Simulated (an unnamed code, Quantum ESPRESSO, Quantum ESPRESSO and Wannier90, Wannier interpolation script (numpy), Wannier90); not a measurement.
**Berry curvature and Hall response of Ni**

Wanted: a Wannier model of Ni with spin–orbit coupling, checked against the run, and its Hall response.

Calculated with Quantum ESPRESSO and Wannier90; PBEsol, plane waves, spinors with spin–orbit coupling; Wannier interpolation.

**What experiment says.** Anomalous Hall conductivity: -646 S/cm (counted along the magnetisation); bulk nickel, as quoted in X. Wang, D. Vanderbilt, J. R. Yates and I. Souza, arXiv:0708.0858 (2007), Table II.

**1. Starting point**

The structure is cubic, space group Fm-3m (No. 225). The conventional cell has a = 3.524 Å, b = 3.524 Å, c = 3.524 Å, α = 90.00°, β = 90.00°, γ = 90.00°. Ni has 12 Ni at 2.49 Å nearest.

The cell is taken from the Crystallography Open Database. 

**2. SCF on spinors**

Anomalous and spin Hall currents need spin–orbit coupling here, so the states are spinors from the start. The run fixes the density and the energy scale for the windows of the Wannier step. With the coupling on, the direction of the moments lowers the symmetry and decides which components may be finite.

Starting order: parallel moments, majority spin along (0.00, 0.00, 1.00).

scf.in reads:

```
&control
  calculation = 'scf', prefix = 'w', outdir = './tmp', pseudo_dir = './pseudo'
/
&system
  ibrav = 0, nat = 1, ntyp = 1
  ecutwfc = 83
  occupations = 'smearing', smearing = 'fd', degauss = 0.003675
  nbnd = 29
  noncolin = .true., lspinorb = .true.
  starting_magnetization(1) = 0.067, angle1(1) = 0.0000, angle2(1) = 0.0000
/
&electrons
  conv_thr = 1e-09, mixing_beta = 0.4, mixing_mode = 'plain', electron_maxstep = 100
/
CELL_PARAMETERS angstrom
 0.00000000 1.76193500 1.76193500
 1.76193500 0.00000000 1.76193500
 1.76193500 1.76193500 0.00000000
ATOMIC_SPECIES
 Ni 1.0 Ni.upf
ATOMIC_POSITIONS crystal
 Ni 0.00000000 0.00000000 0.00000000
K_POINTS automatic
 10 10 10 0 0 0
```

Run with:

```bash
$ OMP_NUM_THREADS=1 mpirun -n 4 pw.x -nk 4 -in scf.in > scf.out
```

The program printed:

```text
[excerpt: banner, timings and solver notes left out]
Program PWSCF v.7.5 starts
     bravais-lattice index     =            0
     lattice parameter (alat)  =       4.7087  a.u.
     unit-cell volume          =      73.8238 (a.u.)^3
     number of atoms/cell      =            1
     number of atomic types    =            1
     number of electrons       =        18.00
     number of Kohn-Sham states=           29
     kinetic-energy cutoff     =      83.0000  Ry
     charge density cutoff     =     332.0000  Ry
     scf convergence threshold =      1.0E-09
     mixing beta               =       0.4000
     number of iterations used =            8  plain     mixing
     Exchange-correlation= PBESOL
                           (   1   4  10   8   0   0   0)
     Noncollinear calculation with spin-orbit
     celldm(1)=   4.708730  celldm(2)=   0.000000  celldm(3)=   0.000000
     celldm(4)=   0.000000  celldm(5)=   0.000000  celldm(6)=   0.000000
     crystal axes: (cart. coord. in units of alat)
               a(1) = (   0.000000   0.707107   0.707107 )
               a(2) = (   0.707107   0.000000   0.707107 )
               a(3) = (   0.707107   0.707107   0.000000 )
     reciprocal axes: (cart. coord. in units 2 pi/alat)
               b(1) = ( -0.707107  0.707107  0.707107 )
               b(2) = (  0.707107 -0.707107  0.707107 )
               b(3) = (  0.707107  0.707107 -0.707107 )
     PseudoPot. # 1 for Ni read from file:
     ./pseudo/Ni.upf
     Pseudo is Norm-conserving + core correction, Zval = 18.0
     Generated using ONCVPSP code by D. R. Hamann
     atomic species   valence    mass     pseudopotential
     Ni               18.00     1.00000     Ni( 1.00)
     16 Sym. Ops., with inversion, found
   Cartesian axes
     site n.     atom                  positions (alat units)
         1        Ni     tau(   1) = (   0.0000000   0.0000000   0.0000000  )
     number of k points=   102  Fermi-Dirac smearing, width (Ry)=  0.0037
     Number of k-points >= 100: set verbosity='high' to print them.
     Dense  grid:     7631 G-vectors     FFT dimensions: (  27,  27,  27)
     Estimated max dynamical RAM per process >      44.14 MB
     Estimated total dynamical RAM >     154.20 MB
     Generating pointlists ...
     new r_m :   0.4125 (alat units)  1.9424 (a.u.) for type    1
     Initial potential from superposition of free atoms
     starting charge      17.9998, renormalised to      18.0000
 ==============================================================================
[... cut ...]
     iteration #  8     ecut=    83.00 Ry     beta= 0.40
     total energy              =    -335.25285755 Ry
     estimated scf accuracy    <       0.00000006 Ry
     total magnetization       =    -0.00     0.00     0.72 Bohr mag/cell
     absolute magnetization    =     0.81 Bohr mag/cell
     iteration #  9     ecut=    83.00 Ry     beta= 0.40
     total energy              =    -335.25285756 Ry
     estimated scf accuracy    <          5.4E-09 Ry
     total magnetization       =    -0.00    -0.00     0.72 Bohr mag/cell
     absolute magnetization    =     0.81 Bohr mag/cell
     iteration # 10     ecut=    83.00 Ry     beta= 0.40
 ==============================================================================
     atom number    1 relative position :    0.0000   0.0000   0.0000
     charge :    16.699590  (integrated on a sphere of radius 0.412)
     magnetization :         -0.000000    0.000000    0.758633
     magnetization/charge:   -0.000000    0.000000    0.045428
     polar coord.: r, theta, phi [deg] :     0.758633    0.000000  360.000000
 ==============================================================================
     End of self-consistent calculation
     Number of k-points >= 100: set verbosity='high' to print the bands.
     the Fermi energy is    18.3116 ev
!    total energy              =    -335.25285756 Ry
     estimated scf accuracy    <          2.4E-10 Ry
     smearing contrib. (-TS)   =      -0.00099286 Ry
     internal energy E=F+TS    =    -335.25186470 Ry
     The total energy is F=E-TS. E is the sum of the following terms:
     one-electron contribution =    -162.95068278 Ry
     hartree contribution      =      93.19884580 Ry
     xc contribution           =     -42.42418610 Ry
     ewald contribution        =    -223.07584162 Ry
     total magnetization       =    -0.00     0.00     0.72 Bohr mag/cell
     absolute magnetization    =     0.81 Bohr mag/cell
     convergence has been achieved in  10 iterations
     XML data file, charge density, pseudopotentials, collected wavefunctions
     Called by init_run:
     Called by electrons:
     Called by c_bands:
     Called by *egterg:
     Called by h_psi:
                                        0.00s GPU  (    1033 calls)
     General routines
     Parallel routines
=------------------------------------------------------------------------------=
   JOB DONE.
=------------------------------------------------------------------------------=
=------------------------------------------------------------------------------=
   JOB DONE.
=------------------------------------------------------------------------------=
```

It took 50 s on 4 MPI ranks of Arm Neoverse N1, shared host.

Numbers from this step:

```yaml
fermi_energy: 18.31 eV
magnetization: 0, 0, 0.72 μB
absolute_magnetization: 0.81 μB
```

Spin moment in the sphere by atom:

| atom | x (μB) | y (μB) | z (μB) | size |
| --- | --- | --- | --- | --- |
| Ni1 | 0.000 | 0.000 | 0.759 | 0.759 |

The run ends ferromagnetic, in the typed pattern.

**3. States along a path**

A path that lies mostly off the mesh serves as the test of the interpolation.

bands.in reads:

```
&control
  calculation = 'bands', prefix = 'w', outdir = './tmp', pseudo_dir = './pseudo', verbosity = 'low'
/
&system
  ibrav = 0, nat = 1, ntyp = 1
  ecutwfc = 83
  occupations = 'smearing', smearing = 'fd', degauss = 0.003675
  nbnd = 29
  noncolin = .true., lspinorb = .true.
  starting_magnetization(1) = 0.067, angle1(1) = 0.0000, angle2(1) = 0.0000
/
&electrons
  conv_thr = 1e-09, mixing_beta = 0.4, mixing_mode = 'plain', electron_maxstep = 100, diago_full_acc = .true.
/
CELL_PARAMETERS angstrom
 0.00000000 1.76193500 1.76193500
 1.76193500 0.00000000 1.76193500
 1.76193500 1.76193500 0.00000000
ATOMIC_SPECIES
 Ni 1.0 Ni.upf
ATOMIC_POSITIONS crystal
 Ni 0.00000000 0.00000000 0.00000000
K_POINTS crystal_b
6
 0.00000000 0.00000000 0.00000000 10
 0.50000000 0.00000000 0.50000000 10
 0.62500000 0.25000000 0.62500000 10
 0.37500000 0.37500000 0.75000000 10
 0.00000000 0.00000000 0.00000000 10
 0.50000000 0.50000000 0.50000000 10
```

Run with:

```bash
$ OMP_NUM_THREADS=1 mpirun -n 4 pw.x -nk 4 -in bands.in > bands.out
```

The program printed:

```text
[excerpt: banner, timings and solver notes left out]
[banner, memory and clock lines left out]
     bravais-lattice index     =            0
     lattice parameter (alat)  =       4.7087  a.u.
     unit-cell volume          =      73.8238 (a.u.)^3
     number of atoms/cell      =            1
     number of atomic types    =            1
     number of electrons       =        18.00
     number of Kohn-Sham states=           29
     kinetic-energy cutoff     =      83.0000  Ry
     charge density cutoff     =     332.0000  Ry
     Exchange-correlation= PBESOL
[...]
17.5686  17.6045  18.4313  18.4793  24.4266  24.8510  40.2548  40.3680
    42.5957  42.6464  42.8361  42.8852  45.4766
          k = 0.3536 0.3536 0.3536 (   960 PWs)   bands (ev):
   -85.0759 -84.2626 -46.8879 -46.6125 -44.9094 -44.5332 -44.2666 -44.0165
    13.3525  13.8510  15.7345  15.8307  16.4890  16.5816  17.5790  17.6339
    17.8341  17.8771  18.4671  18.5154  23.8047  24.2837  40.1740  40.2887
    42.5727  42.6211  42.8258  42.8723  45.3014
     XML data file, pseudopotentials, collected wavefunctions
                                        0.00s GPU  (     458 calls)
                                        0.00s GPU  (     458 calls)
```

Elapsed: 18 s, on 4 MPI ranks; 72 s of CPU time.

**4. States on the Wannier mesh**

This interface needs every point of a uniform mesh, without symmetry, and many empty states for the outer window.

nscf.in reads:

```
&control
  calculation = 'nscf', prefix = 'w', outdir = './tmp', pseudo_dir = './pseudo', verbosity = 'low'
/
&system
  ibrav = 0, nat = 1, ntyp = 1
  ecutwfc = 83
  occupations = 'smearing', smearing = 'fd', degauss = 0.003675
  nbnd = 46
  noncolin = .true., lspinorb = .true.
  starting_magnetization(1) = 0.067, angle1(1) = 0.0000, angle2(1) = 0.0000
  nosym = .true., noinv = .true.
/
&electrons
  conv_thr = 1e-09, mixing_beta = 0.4, mixing_mode = 'plain', electron_maxstep = 100, diago_full_acc = .true.
/
CELL_PARAMETERS angstrom
 0.00000000 1.76193500 1.76193500
 1.76193500 0.00000000 1.76193500
 1.76193500 1.76193500 0.00000000
ATOMIC_SPECIES
 Ni 1.0 Ni.upf
ATOMIC_POSITIONS crystal
 Ni 0.00000000 0.00000000 0.00000000
K_POINTS crystal
343
 0.0000000000 0.0000000000 0.0000000000 0.00291545
 0.0000000000 0.0000000000 0.1428571429 0.00291545
 0.0000000000 0.0000000000 0.2857142857 0.00291545
 ... (the rest of the uniform mesh)
```

Run with:

```bash
$ OMP_NUM_THREADS=1 mpirun -n 4 pw.x -nk 4 -in nscf.in > nscf.out
```

The program printed:

```text
[excerpt: banner, timings and solver notes left out]
[banner, memory and clock lines left out]
     bravais-lattice index     =            0
     lattice parameter (alat)  =       4.7087  a.u.
     unit-cell volume          =      73.8238 (a.u.)^3
     number of atoms/cell      =            1
     number of atomic types    =            1
     number of electrons       =        18.00
     number of Kohn-Sham states=           46
     kinetic-energy cutoff     =      83.0000  Ry
     charge density cutoff     =     332.0000  Ry
[...]
new r_m :   0.4125 (alat units)  1.9424 (a.u.) for type    1
     The potential is recalculated from file :
     ./tmp/w.save/charge-density
     Starting wfcs are   20 randomized atomic wfcs +   26 random wfcs
     Band Structure Calculation
     End of band structure calculation
     Number of k-points >= 100: set verbosity='high' to print the bands.
     the Fermi energy is    18.3443 ev
     (compare with:    18.3116 eV, computed in scf)
     XML data file, pseudopotentials, collected wavefunctions
                                        0.00s GPU  (    2199 calls)
                                        0.00s GPU  (    2199 calls)
```

The job ended after 2.6 min (4 MPI ranks).

**5. The interface to Wannier90**

Overlaps between neighbouring points give spreads and the position operator; the spin matrices serve the spin current.

pw2wan.in reads:

```
&inputpp
  outdir = './tmp', prefix = 'w', seedname = 'w'
  write_mmn = .true., write_amn = .true., write_spn = .true., spn_formatted = .true., write_uHu = .true.
/
```

Run with:

```bash
$ OMP_NUM_THREADS=1 mpirun -n 4 pw2wannier90.x -in pw2wan.in > pw2wannier90.out
```

The program printed:

```text
[excerpt: banner, timings and solver notes left out]
[banner, memory and clock lines left out]
     Reading nscf_save data
     ./tmp/w.save/
     IMPORTANT: XC functional enforced from input :
     Exchange-correlation= PBESOL
                           (   1   4  10   8   0   0   0)
     Any further DFT definition will be discarded
     Please, verify this is what you really want
     Reading collected, re-writing distributed wavefunctions
      Spin CASE ( non-collinear )
  Wannier mode is: standalone
  -----------------
  *** Reading nnkp
  -----------------
[...]
0.000000    0.000000    0.000000  0  1  1    1.000000
    0.000000    0.000000    0.000000  1  1  1    1.000000
[... cut ...]
  MMN calculated
  ------------------
  *** Compute  Spin
  ------------------
  Number of local k points =      343
     341     342     343
  SPIN calculated
  ----------------
  *** Compute Orb
  ----------------
  *** Compute  uHu
  Number of local k points =      343
     341     342     343
  uHu calculated
  *** SHC terms are not computed
  ----------------
  *** Write bands
  ----------------
  *** Plot info is not printed
  *** Parity info is not printed
  ------------
  *** Stop pp
  ------------
     Internal routines:
     Internal routines:
```

Wall time 2 min (4 MPI ranks); 7.9 min of CPU time.

**6. Subspace and localisation**

Wannier90 first disentangles the subspace, then fixes the gauge.

w.win reads:

```
num_wann = 18
num_bands = 38
exclude_bands = 1-8
dis_win_max = 59.66
dis_froz_max = 21.31
dis_num_iter = 200
dis_conv_tol = 1e-7
dis_mix_ratio = 0.8
num_iter = 200
conv_tol = 1e-6
conv_window = 4
num_print_cycles = 50
guiding_centres = true
spinors = true
spn_formatted = true
write_u_matrices = true
begin projections
f=0.000000,0.000000,0.000000:s;p;d
end projections
begin unit_cell_cart
ang
 0.00000000 1.76193500 1.76193500
 1.76193500 0.00000000 1.76193500
 1.76193500 1.76193500 0.00000000
end unit_cell_cart
begin atoms_frac
Ni 0.00000000 0.00000000 0.00000000
end atoms_frac
mp_grid = 7 7 7
begin kpoints
 0.0000000000 0.0000000000 0.0000000000
 0.0000000000 0.0000000000 0.1428571429
 0.0000000000 0.0000000000 0.2857142857
 ... (the rest of the uniform mesh)
end kpoints
```

Run with:

```bash
$ OMP_NUM_THREADS=1 mpirun -n 4 wannier90.x w > wannier90.out
```

The program printed:

```text
[excerpt: banners, tables of k-points and intermediate centres left out]
                                    SYSTEM
                                    ------
                              Lattice Vectors (Ang)
                    a_1     0.000000   1.761935   1.761935
                    a_2     1.761935   0.000000   1.761935
                    a_3     1.761935   1.761935   0.000000
                   Unit Cell Volume:      10.93955  (Ang^3)
                        Reciprocal-Space Vectors (Ang^-1)
                    b_1    -1.783035   1.783035   1.783035
                    b_2     1.783035  -1.783035   1.783035
                    b_3     1.783035   1.783035  -1.783035
 *----------------------------------------------------------------------------*
 |   Site       Fractional Coordinate          Cartesian Coordinate (Ang)     |
 +----------------------------------------------------------------------------+
 | ni   1   0.00000   0.00000   0.00000   |    0.00000   0.00000   0.00000    |
 *----------------------------------------------------------------------------*
                                ------------
                                K-POINT GRID
                                ------------
             Grid size =  7 x  7 x  7      Total points =  343
 *---------------------------------- MAIN ------------------------------------*
 |  Number of Wannier Functions               :                18             |
 |  Number of Objective Wannier Functions     :                18             |
 |  Number of input Bloch states              :                38             |
 |  Output verbosity (1=low, 5=high)          :                 1             |
[... cut ...]
[... further iterations ...]
             <<<      Delta < 1.000E-07  over  3 iterations     >>>
             <<< Disentanglement convergence criteria satisfied >>>
        Final Omega_I    10.49656456 (Ang^2)
 +----------------------------------------------------------------------------+
 Writing checkpoint file w.chk... done
 *------------------------------- WANNIERISE ---------------------------------*
[... further iterations ...]
 +--------------------------------------------------------------------+<-- CONV
 Initial State
      0     0.201E+02     0.0000000000       20.1150167503       3.82  <-- CONV
      1    -0.249E+01     0.3775953037       17.6280697727       3.89  <-- CONV
             <<<     Delta < 1.000E-06  over  4 iterations     >>>
             <<< Wannierisation convergence criteria satisfied >>>
 Final State
  WF centre and spread    1  ( -0.000000, -0.000000,  0.000000 )     1.38227369
  WF centre and spread    2  ( -0.000000, -0.000000, -0.000000 )     1.39233720
  WF centre and spread    3  ( -0.000000,  0.000000, -0.000000 )     1.71335408
  WF centre and spread    4  (  0.000000, -0.000000,  0.000000 )     1.72629116
  WF centre and spread    5  (  0.000000, -0.000000, -0.000000 )     1.71334657
  WF centre and spread    6  (  0.000000,  0.000000, -0.000000 )     1.72631141
  WF centre and spread    7  (  0.000000,  0.000000,  0.000000 )     1.71334657
  WF centre and spread    8  ( -0.000000,  0.000000, -0.000000 )     1.72631141
  WF centre and spread    9  (  0.000000, -0.000000,  0.000000 )     0.40055465
  WF centre and spread   10  ( -0.000000, -0.000000, -0.000000 )     0.41054678
  WF centre and spread   11  (  0.000000, -0.000000, -0.000000 )     0.39809221
  WF centre and spread   12  (  0.000000, -0.000000,  0.000000 )     0.41033813
  WF centre and spread   13  (  0.000000, -0.000000,  0.000000 )     0.39809221
  WF centre and spread   14  (  0.000000,  0.000000, -0.000000 )     0.41033813
  WF centre and spread   15  ( -0.000000,  0.000000, -0.000000 )     0.40055033
  WF centre and spread   16  ( -0.000000, -0.000000, -0.000000 )     0.41055190
  WF centre and spread   17  ( -0.000000,  0.000000,  0.000000 )     0.39809721
  WF centre and spread   18  (  0.000000, -0.000000,  0.000000 )     0.41033794
  Sum of centres and spreads (  0.000000,  0.000000, -0.000000 )    17.14107157
         Spreads (Ang^2)       Omega I      =    10.496564556
        ================       Omega D      =     0.000035137
                               Omega OD     =     6.644471877
    Final Spread (Ang^2)       Omega Total  =    17.141071570
 Writing checkpoint file w.chk... done
 *---------------------------------------------------------------------------*
 |                               PLOTTING                                    |
 *---------------------------------------------------------------------------*
 *===========================================================================*
 *===========================================================================*
 All done: wannier90 exiting
```

Read from the output:

```
gauge-invariant spread : 10.50 Å²
diagonal spread        : 3.51e-5 Å²
off-diagonal spread    : 6.644 Å²
total spread           : 17.14 Å²
```

(Part 1 of 3 ends here.)

[Logs and program files are shortened in this print: banners, set-up blocks, solver, clock and traceback lines can be left out without a mark of their own.]

[Logs are printed without paths, hosts, clocks, repeated set-up lines and the standing remarks that a program may print on its own settings, such as how far it seeks lower states.]

[Hosts, paths, dates, database ids (printed as entryN), source tags and the programs' standing remarks are cut or masked in the printed files.]

[Where a cell is said to come from a database of computed structures, the database is the Materials Project.]

[Lattice constants of own cells that a recipe calls measured were typed without a cited source.]
